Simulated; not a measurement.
# Fluorite-type NbH2, an end member of the NbH2–ScH2 series (96 atoms) in motion

Wanted: a short trajectory of fluorite-type NbH2, an end member of the NbH2–ScH2 series (96 atoms) with its pair distributions.

Program: an electronic-structure code. Level of theory: Kohn-Sham DFT, PBE, PAW (set soft_2), plane waves. Results are calculated unless marked as measured.

Most raw output is cut from this account.

## (1) Set-up

The cell holds 96 atoms: 32 Nb and 64 H. Its edges and angles: a = 9.126 Å, b = 9.126 Å, c = 9.126 Å, α = 90.0°, β = 90.0°, γ = 90.0°. It derives from NbH2 (fluorite-type), repeated 2×2×2. Fluorite-type NbH2, 2 x 2 x 2 conventional cells, 0 of 32 Nb sites given to Sc at random (x = 0.000), lattice by Vegard's rule (a = 4.563 Å); every coordinate displaced by a Gaussian of 0.02 Å.

## (2) Dynamics at 300 K

A Nosé–Hoover thermostat steers the temperature while disturbing the dynamics little. The time step is 0.5 fs, short enough for the stretching of bonds to hydrogen.

input.yaml reads:

```yaml
crystal:
  lattice:
    - [9.126, 0.0, 0.0]
    - [0.0, 9.126, 0.0]
    - [0.0, 0.0, 9.126]
  atoms:
    - { symbol: Nb, position: [0.00247, 0.00266, 0.99588] }
    - { symbol: H, position: [0.12294, 0.12456, 0.12682] }
    - { symbol: H, position: [0.37776, 0.37584, 0.37789] }
    - { symbol: Nb, position: [0.00224, 0.24982, 0.24703] }
    - { symbol: H, position: [0.12364, 0.38012, 0.37324] }
    - { symbol: H, position: [0.37478, 0.12557, 0.12506] }
    - { symbol: Nb, position: [0.24722, 0.99623, 0.24979] }
    - { symbol: H, position: [0.3772, 0.12736, 0.37535] }
    - { symbol: H, position: [0.12329, 0.37409, 0.12342] }
    - { symbol: Nb, position: [0.25074, 0.24862, 0.00141] }
    - { symbol: H, position: [0.37535, 0.37104, 0.12558] }
    - { symbol: H, position: [0.12456, 0.1274, 0.37848] }
    - { symbol: Nb, position: [0.99812, 0.00111, 0.50103] }
    - { symbol: H, position: [0.1241, 0.12617, 0.62166] }
    - { symbol: H, position: [0.37809, 0.37702, 0.87348] }
    - { symbol: Nb, position: [0.00211, 0.24919, 0.74725] }
    - { symbol: H, position: [0.12569, 0.37365, 0.8752] }
    - { symbol: H, position: [0.37268, 0.12747, 0.62644] }
    - { symbol: Nb, position: [0.24883, 0.99978, 0.75433] }
    - { symbol: H, position: [0.37704, 0.12511, 0.87577] }
    - { symbol: H, position: [0.1255, 0.37431, 0.62251] }
    - { symbol: Nb, position: [0.25077, 0.25, 0.49821] }
    - { symbol: H, position: [0.3732, 0.37631, 0.62682] }
    - { symbol: H, position: [0.12423, 0.12457, 0.87806] }
    - { symbol: Nb, position: [0.99832, 0.49962, 0.00117] }
    - { symbol: H, position: [0.12239, 0.62347, 0.13089] }
    - { symbol: H, position: [0.37254, 0.87615, 0.3781] }
    - { symbol: Nb, position: [0.00067, 0.74647, 0.2526] }
    - { symbol: H, position: [0.12684, 0.87659, 0.37287] }
    - { symbol: H, position: [0.37258, 0.62903, 0.1255] }
    - { symbol: Nb, position: [0.24839, 0.49905, 0.25039] }
    - { symbol: H, position: [0.37931, 0.62203, 0.37068] }
    - { symbol: H, position: [0.12379, 0.87197, 0.12697] }
    - { symbol: Nb, position: [0.24878, 0.75168, 0.00092] }
    - { symbol: H, position: [0.37776, 0.87271, 0.12716] }
    - { symbol: H, position: [0.12531, 0.6276, 0.37765] }
    - { symbol: Nb, position: [0.99405, 0.50367, 0.49727] }
    - { symbol: H, position: [0.1292, 0.62326, 0.62464] }
    - { symbol: H, position: [0.37535, 0.87527, 0.87402] }
    - { symbol: Nb, position: [0.99901, 0.7496, 0.7541] }
    - { symbol: H, position: [0.12531, 0.87228, 0.87765] }
    - { symbol: H, position: [0.37282, 0.62639, 0.62462] }
    - { symbol: Nb, position: [0.25019, 0.4983, 0.7494] }
    - { symbol: H, position: [0.37717, 0.62901, 0.86904] }
    - { symbol: H, position: [0.12388, 0.87462, 0.62789] }
    - { symbol: Nb, position: [0.24831, 0.74922, 0.50058] }
    - { symbol: H, position: [0.37668, 0.87712, 0.62704] }
    - { symbol: H, position: [0.12509, 0.6232, 0.87404] }
    - { symbol: Nb, position: [0.50084, 0.00417, 0.99674] }
    - { symbol: H, position: [0.62733, 0.12664, 0.12455] }
    - { symbol: H, position: [0.87637, 0.37627, 0.37584] }
    - { symbol: Nb, position: [0.50478, 0.24964, 0.24797] }
    - { symbol: H, position: [0.62359, 0.37171, 0.37308] }
    - { symbol: H, position: [0.87464, 0.12634, 0.12395] }
    - { symbol: Nb, position: [0.74965, 0.00125, 0.25121] }
    - { symbol: H, position: [0.87147, 0.12489, 0.37983] }
    - { symbol: H, position: [0.62218, 0.37769, 0.1231] }
    - { symbol: Nb, position: [0.75079, 0.24995, 0.99853] }
    - { symbol: H, position: [0.87592, 0.37695, 0.12371] }
    - { symbol: H, position: [0.62256, 0.12606, 0.37755] }
    - { symbol: Nb, position: [0.49787, 0.00204, 0.5005] }
    - { symbol: H, position: [0.62852, 0.12346, 0.62668] }
    - { symbol: H, position: [0.87791, 0.37641, 0.87485] }
    - { symbol: Nb, position: [0.49938, 0.24729, 0.74971] }
    - { symbol: H, position: [0.62549, 0.37556, 0.87364] }
    - { symbol: H, position: [0.87386, 0.12053, 0.62525] }
    - { symbol: Nb, position: [0.74697, 0.0004, 0.74863] }
    - { symbol: H, position: [0.87839, 0.12218, 0.87544] }
    - { symbol: H, position: [0.62338, 0.37203, 0.62407] }
    - { symbol: Nb, position: [0.74865, 0.25005, 0.50165] }
    - { symbol: H, position: [0.87341, 0.3789, 0.62487] }
    - { symbol: H, position: [0.62703, 0.12723, 0.87402] }
    - { symbol: Nb, position: [0.49689, 0.50219, 0.99766] }
    - { symbol: H, position: [0.62397, 0.62126, 0.12574] }
    - { symbol: H, position: [0.87418, 0.87774, 0.3726] }
    - { symbol: Nb, position: [0.49678, 0.75083, 0.25016] }
    - { symbol: H, position: [0.62349, 0.87861, 0.3769] }
    - { symbol: H, position: [0.87242, 0.62848, 0.12384] }
    [... 12 atom lines left out ...]
    - { symbol: Nb, position: [0.74709, 0.50386, 0.75323] }
    - { symbol: H, position: [0.87425, 0.62537, 0.87681] }
    - { symbol: H, position: [0.62399, 0.87588, 0.6215] }
    - { symbol: Nb, position: [0.75022, 0.74966, 0.50205] }
    - { symbol: H, position: [0.87523, 0.87572, 0.62562] }
    - { symbol: H, position: [0.62447, 0.62591, 0.87234] }
kpoints:
  mp_grid: { grid: [1, 1, 1] }
hamiltonian:
  xc: pbe
scf:
  occupations: { method: gaussian, width: 0.025 }
output:
  forces: true
  stress: true
md:
  timestep: 0.5
  n_steps: 58
  ensemble: nvt_nose_hoover
  temperature: 300
  initial_velocities: maxwell_boltzmann
  seed: 7974
```

Command:

```sh
$ dft run input.yaml --threads 8 --pin off --max-ram 15872MiB --backend cpu --events-out ev --progress --plain --runs-dir out
```

The job ended after 2.1 min (8 threads of Arm Neoverse V1, shared host; peak memory 1.1 GiB; 15 min of CPU time).

The program notes that the SCF threshold is loose for the stress and it switched symmetry off.

The trajectory, sampled:

| time (fs) | T (K) | potential (meV/atom) | conserved (meV/atom) |
| --- | --- | --- | --- |
| 0.0 | 300 | 0.0 | 0.00 |
| 2.0 | 273 | 3.5 | 0.01 |
| 4.0 | 204 | 12.3 | 0.04 |
| 6.0 | 151 | 19.1 | 0.07 |
| 7.5 | 150 | 19.3 | 0.06 |
| 9.5 | 193 | 13.8 | 0.04 |
| 11.5 | 246 | 7.1 | 0.02 |
| 13.5 | 275 | 3.4 | 0.02 |
| 15.5 | 277 | 3.1 | 0.03 |
| 17.5 | 265 | 4.7 | 0.03 |
| 19.5 | 251 | 6.6 | 0.04 |
| 21.5 | 246 | 7.3 | 0.04 |
| 23.0 | 255 | 6.3 | 0.04 |
| 25.0 | 279 | 3.2 | 0.03 |
| 27.0 | 304 | 0.1 | 0.02 |
| 29.0 | 311 | -0.8 | 0.02 |

Mean square displacement from the first frame to the last: Nb 0.0091 Å², H 0.0092 Å².

The mean square displacement by time lag:

| time lag (fs) | H (Å²) | Nb (Å²) |
| --- | --- | --- |
| 0.50 | 9.7e-5 | 3.6e-6 |
| 1.00 | 3.8e-4 | 1.4e-5 |
| 1.50 | 8.5e-4 | 3.2e-5 |
| 2.00 | 0.00149 | 5.7e-5 |
| 2.50 | 0.00228 | 8.9e-5 |
| 3.00 | 0.00321 | 1.3e-4 |
| 4.00 | 0.00544 | 2.2e-4 |
| 4.50 | 0.00670 | 2.8e-4 |
| 5.00 | 0.00804 | 3.5e-4 |
| 5.50 | 0.00944 | 4.2e-4 |
| 6.00 | 0.0109 | 4.9e-4 |
| 6.50 | 0.0124 | 5.7e-4 |
| 7.50 | 0.0154 | 7.5e-4 |
| 8.00 | 0.0169 | 8.5e-4 |
| 8.50 | 0.0184 | 9.5e-4 |
| 9.00 | 0.0198 | 0.00106 |
| 9.50 | 0.0212 | 0.00117 |
| 10.00 | 0.0226 | 0.00129 |
| 11.00 | 0.0252 | 0.00154 |
| 11.50 | 0.0264 | 0.00168 |
| 12.00 | 0.0275 | 0.00181 |
| 12.50 | 0.0285 | 0.00195 |
| 13.00 | 0.0294 | 0.00210 |
| 13.50 | 0.0303 | 0.00225 |
| 14.50 | 0.0315 | 0.00256 |

The drift taken off is the plain mean over atoms, not the centre of mass, so with hydrogen in the cell the heavy atoms' values at short lags are too large.

Over the second half of 29 fs the temperature averages 272 K with swings of 21 K r.m.s. The conserved energy stays within 0.067 meV/atom, peak to peak. From first frame to last H has the largest mean square displacement, 0.0092 Å² at the end; the farthest move is 0.18 Å. The run spans 0.03 ps, too short for its means to be equilibrium values.

## (3) Distances and neighbours late in the run

The g(r) is a mean over the second half; what follows it is taken at the last frame.

Density 6.64 g/cm³, 7.917 Å³ an atom.

Mean of 16 frames. g(r), total and by pair (bins of 0.2 Å):

| r (Å) | total | H-H | H-Nb | Nb-Nb |
| --- | --- | --- | --- | --- |
| 1.80 | 0.43 | 0.00 | 0.98 | 0.00 |
| 2.00 | 3.79 | 0.09 | 8.41 | 0.00 |
| 2.20 | 1.54 | 3.19 | 0.27 | 0.00 |
| 2.40 | 0.96 | 2.16 | 0.00 | 0.00 |
| 2.60 | 0.01 | 0.02 | 0.00 | 0.00 |
| 2.80 | 0.00 | 0.00 | 0.00 | 0.00 |
| 3.00 | 0.15 | 0.25 | 0.00 | 0.35 |
| 3.20 | 2.94 | 4.33 | 0.00 | 9.06 |
| 3.40 | 0.55 | 0.87 | 0.01 | 1.49 |
| 3.60 | 0.45 | 0.01 | 1.01 | 0.00 |
| 3.80 | 3.16 | 0.62 | 6.48 | 0.00 |
| 4.00 | 0.96 | 1.72 | 0.43 | 0.00 |
| 4.20 | 0.03 | 0.08 | 0.00 | 0.00 |
| 4.40 | 0.17 | 0.27 | 0.00 | 0.43 |
| 4.60 | 0.71 | 1.05 | 0.00 | 2.25 |
| 4.80 | 0.38 | 0.07 | 0.78 | 0.05 |
| 5.00 | 2.56 | 2.16 | 3.62 | 0.00 |
| 5.20 | 1.03 | 2.12 | 0.20 | 0.00 |
| 5.40 | 0.33 | 0.57 | 0.00 | 0.67 |
| 5.60 | 1.95 | 2.82 | 0.01 | 6.25 |
| 5.80 | 0.84 | 0.29 | 1.51 | 0.34 |
| 6.00 | 1.22 | 0.00 | 2.75 | 0.00 |
| 6.20 | 0.04 | 0.04 | 0.04 | 0.05 |
| 6.40 | 0.66 | 0.96 | 0.00 | 2.08 |
| 6.60 | 0.84 | 0.47 | 1.26 | 0.60 |
| 6.80 | 2.58 | 2.23 | 3.59 | 0.00 |
| 7.00 | 0.45 | 0.85 | 0.12 | 0.17 |
| 7.20 | 1.20 | 1.73 | 0.02 | 3.81 |

Bonds by pair of elements; cutoffs follow the first minimum of g(r), held within bounds set by covalent radii, and pairs that aren't listed don't count as bonded:

| pair A-B | cutoff (Å) | bonds | mean length (Å) | spread (Å) | shortest (Å) | B about A | A about B |
| --- | --- | --- | --- | --- | --- | --- | --- |
| H-Nb | 2.54 | 256 | 1.98 | 0.066 | 1.82 | 4 | 8 |

How many atoms have how many bonded neighbours:

| element | mean | 4 | 8 |
| --- | --- | --- | --- |
| H | 4 | 64 | 0 |
| Nb | 8 | 0 | 32 |

Bond angles, per cent of each kind in bins of 5°:

| angle (°) | H-Nb-H | Nb-H-Nb |
| --- | --- | --- |
| 60–65 | 1.2 | 0.0 |
| 65–70 | 17.5 | 0.0 |
| 70–75 | 20.3 | 0.0 |
| 75–80 | 3.7 | 0.0 |
| 80–85 | 0.1 | 0.0 |
| 85–90 | 0.0 | 0.0 |
| 90–95 | 0.0 | 0.0 |
| 95–100 | 0.1 | 1.0 |
| 100–105 | 4.6 | 10.4 |
| 105–110 | 19.1 | 44.3 |
| 110–115 | 17.3 | 37.0 |
| 115–120 | 1.7 | 7.0 |
| 120–125 | 0.1 | 0.3 |
| 125–130 | 0.0 | 0.0 |
| 130–135 | 0.0 | 0.0 |
| 135–140 | 0.0 | 0.0 |
| 140–145 | 0.0 | 0.0 |
| 145–150 | 0.0 | 0.0 |
| 150–155 | 0.0 | 0.0 |
| 155–160 | 0.0 | 0.0 |
| 160–165 | 0.0 | 0.0 |
| 165–170 | 0.6 | 0.0 |
| 170–175 | 6.2 | 0.0 |
| 175–180 | 7.5 | 0.0 |

Bond angles (no mean is given where the spread exceeds 20°):

| angle | count | mean (°) | spread (°) |
| --- | --- | --- | --- |
| H-Nb-H | 896 | - | - |
| Nb-H-Nb | 384 | 109 | 3.7 |

For some of the pairs, g(r) has its first main peak near 2.28 Å (H-H), 1.97 Å (H-Nb) and 3.23 Å (Nb-Nb). With the cutoffs above, all H atoms have 4 and all Nb atoms have 8 bonded neighbours.

## (4) Single point at the last frame

The last frame is solved once more, with the analyses that the dynamics left out.

input.yaml reads:

```yaml
crystal:
  lattice:
    - [9.126, 0.0, 0.0]
    - [0.0, 9.126, 0.0]
    - [0.0, 0.0, 9.126]
  atoms:
    - { symbol: Nb, position: [0.00218, 0.00162, 0.99875] }
    - { symbol: H, position: [0.12103, 0.10531, 0.13063] }
    - { symbol: H, position: [0.36712, 0.3797, 0.38317] }
    - { symbol: Nb, position: [0.00734, 0.25185, 0.23167] }
    [... 86 atom lines left out ...]
    - { symbol: Nb, position: [0.74759, 0.49853, 0.74808] }
    - { symbol: H, position: [0.87781, 0.62686, 0.87338] }
    - { symbol: H, position: [0.6225, 0.87822, 0.62395] }
    - { symbol: Nb, position: [0.76028, 0.74816, 0.50676] }
    - { symbol: H, position: [0.88013, 0.88578, 0.61999] }
    - { symbol: H, position: [0.61494, 0.6187, 0.85701] }
kpoints:
  mp_grid: { grid: [2, 2, 2] }
hamiltonian:
  xc: pbe
scf:
  occupations: { method: gaussian, width: 0.025 }
output:
  forces: true
  stress: true
  populations: true
  dos:
    method: { smearing: { sigma: 0.08 } }
    de: 0.1
    projected: { site_lists: { H: [H], Nb: [Nb] } }
  eigenvalues: true
  write_density: true
  write_potential: true
  volumetric_format: npy
  elf: true
```

It took 47 s on 8 threads; peak memory 8.1 GiB.

Numbers from this run:

```yaml
free_energy: -146709.2518 eV
free_energy_per_atom: -1528.2214 eV/atom
scf_cycles: 7
pressure: 1.145 GPa
r_m_s_force_component: 0.4099 eV/Å
longest_force: 1.778 eV/Å
fermi_energy: 15.17 eV
levels_partly_filled_by_over_2_per_cent: 13
spilling_of_the_projection: 0.003239
```

Length of the force by element:

| element | coordination | atoms | mean length of the force (eV/Å) | spread | least | most |
| --- | --- | --- | --- | --- | --- | --- |
| H | all | 64 | 0.429 | 0.173 | 0.138 | 0.818 |
| Nb | all | 32 | 0.966 | 0.390 | 0.230 | 1.78 |

Löwdin charges by element (they lack the spilled electrons, 0.016 e an atom on average):

| element | coordination | atoms | mean charge (e) | spread | least | most |
| --- | --- | --- | --- | --- | --- | --- |
| H | all | 64 | -0.0879 | 0.0107 | -0.110 | -0.0629 |
| Nb | all | 32 | 0.224 | 0.0184 | 0.173 | 0.258 |

States in the cell by windows of 1 eV, zero at the Fermi level; the larger projections on atomic orbitals stand beside the total:

| from (eV) | to (eV) | total | Nb d | H s | Nb s |
| --- | --- | --- | --- | --- | --- |
| -14 | -11 | 0.0 | 0.0 | 0.0 | 0.0 |
| -11 | -10 | 1.7 | 0.0 | 0.7 | 1.0 |
| -10 | -9 | 5.0 | 0.2 | 2.1 | 2.5 |
| -9 | -8 | 19.8 | 4.9 | 8.9 | 5.4 |
| -8 | -7 | 25.8 | 12.9 | 10.7 | 1.6 |
| -7 | -6 | 37.5 | 15.6 | 18.9 | 1.7 |
| -6 | -5 | 31.7 | 11.0 | 18.8 | 0.6 |
| -5 | -4 | 5.9 | 3.2 | 2.6 | 0.1 |
| -4 | -3 | 11.9 | 10.6 | 0.8 | 0.3 |
| -3 | -2 | 23.2 | 21.9 | 0.5 | 0.2 |
| -2 | -1 | 29.0 | 27.7 | 0.5 | 0.4 |
| -1 | 0 | 32.3 | 31.7 | 0.1 | 0.1 |
| 0 | 1 | 37.2 | 35.4 | 0.6 | 0.5 |
| 1 | 2 | 45.8 | 43.4 | 1.1 | 0.3 |
| 2 | 3 | 45.9 | 42.4 | 2.2 | 0.5 |

The curve was stored every 0.100 eV, coarse against its broadening of 0.08 eV, so these counts are rough.

The stored curve holds about 224 of the 480 electrons; the rest, give or take the few that broadening carries across the Fermi level, lie in deeper levels below its range.

The levels nearest the highest filled one (over half full), pooled over k-points and spins:

| level less the highest filled one (eV) | occupation |
| --- | --- |
| -0.0309 | 1.92 |
| -0.0195 | 1.74 |
| -0.0183 | 1.71 |
| -0.0088 | 1.39 |
| -0.0043 | 1.20 |
| 0 | 1.01 |
| 0.0016 | 0.943 |
| 0.0016 | 0.941 |
| 0.0097 | 0.594 |
| 0.0192 | 0.286 |
| 0.021 | 0.242 |
| 0.0293 | 0.101 |

Valence density in the ac plane at fractional y = 0.124, with atoms of H within 0.2 Å of it. It is the smooth field of the valence electrons, not physical close to the nuclei.

Ten even steps from '0' (0.2 e/Å³) to '9' (1.5 e/Å³), each cell a mean:
```
11110111000111100001100001
01242100123110123210012210
01594100278310149410015840
00342100145210135310013520
00011111011111011111101100
00000111000111000012100000
00001110000111001111100000
00232100132100123210012210
01495100287200149410016720
01253100155200135300015620
00010000011001111100001110
10000000000011100000000000
00000000001011111000000000
00242000144200134200013310
00495100278300159410038610
00242000133100134210024310
00000000000000001111101000
00000000000001000011100000
00000000000000001111100000
01232000133100024310002210
01483100278300039510016720
01342000145200024310015620
10110011111110000000001110
11000111000011100001100001
```
Columns run along a (9.1 Å), rows up along c (9.1 Å). Atoms in or near the plane, at fractional coordinates: H at (0.12, 0.13), H at (0.38, 0.13), H at (0.38, 0.39), H at (0.13, 0.38), H at (0.13, 0.63), H at (0.37, 0.62), H at (0.38, 0.88), H at (0.12, 0.88), H at (0.63, 0.13), H at (0.88, 0.12), H at (0.87, 0.38), H at (0.62, 0.38), H at (0.62, 0.63), H at (0.88, 0.62) and more.

[end of part 1 of 2]

[Logs are printed without paths, hosts, clocks, repeated set-up lines and the standing remarks that a program may print on its own settings, such as how far it seeks lower states.]

[Hosts, paths, dates, database ids (printed as entryN), source tags and the programs' standing remarks are cut or masked in the printed files.]
